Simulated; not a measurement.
Records of electronic-structure calculations.

```cif
data_tepb
_symmetry_space_group_name_H-M 'Fm-3m'
_symmetry_Int_Tables_number 225
_cell_length_a 6.4620
_cell_length_b 6.4620
_cell_length_c 6.4620
_cell_angle_alpha 90.000
_cell_angle_beta 90.000
_cell_angle_gamma 90.000
_cell_volume 269.84
loop_
_atom_site_label
_atom_site_type_symbol
_atom_site_symmetry_multiplicity
_atom_site_Wyckoff_symbol
_atom_site_fract_x
_atom_site_fract_y
_atom_site_fract_z
_atom_site_occupancy
Te1 Te 4 b 0.50000 0.00000 0.00000 1
Pb1 Pb 4 a 0.00000 0.00000 0.00000 1
_calc_subject 'TePb (Fm-3m): band gap by G0W0 on HSE06'
_calc_method 'G0W0 on HSE06, plane waves, PAW (and 1 further level or step)'
_calc_program 'unnamed code'
_calc_settings_of_one_run 'cutoff 420 eV, 4×4×4 k-mesh, default PAW, empty bands 201, screening cutoff 120 eV, screening contour deformation, QP bands (v2, c2)'
_calc_cost '2 runs, 24 s in all on 1 × NVIDIA H100 80GB HBM3 (shared by 6 runs) with 3 threads of AMD EPYC 7R13 (Zen 3), shared host (the runs of this entry)'
_calc_notes 'In doubt: masses and optical values from hybrid runs of this build are listed as unsure (in some of the runs), which bears on the screening that GW takes from such a start. The cell and positions come from the Crystallography Open Database and are kept as given unless a step says otherwise. Limits: no spin-orbit coupling. The differences hold parts that these runs do not separate: finite bands, cutoffs and mesh, points of the zone that were not corrected, the start of G0W0, spin-orbit coupling missing from it, static nuclei, no electron-hole attraction, and what each experiment reads as the gap. How much each gives is not known from the steps shown.'
_calc_hse06_gap_over_mesh_and_listed_points '1.118 eV, direct, at k = (0.500, 0.500, 0.500)'
_calc_g0w0_hse06_gap_over_4_of_8_irreducible_mesh_points '1.092 eV, direct, at k = (0.000, 0.000, -0.500)'
_calc_gw_settings '4×4×4 mesh, 201 empty bands, screening to 120 eV'
_calc_known_limits 'finite bands, screening cutoff and k mesh; no spin-orbit coupling in G0W0'
```

[Paths, hosts, dates, memory and timing lines, banners, echoed tables and standing remarks are left out of the program output.]

[Logs are printed without paths, hosts, clocks, repeated set-up lines and the standing remarks that a program may print on its own settings, such as how far it seeks lower states.]

[Runs of the session that timed out or met a known fault of the program may be left out.]

[Cells called generated may have been cut or substituted from an entry of the Crystallography Open Database or the Materials Project.]

[Hosts, paths, dates, database ids (printed as entryN), source tags and the programs' standing remarks are cut or masked in the printed files.]
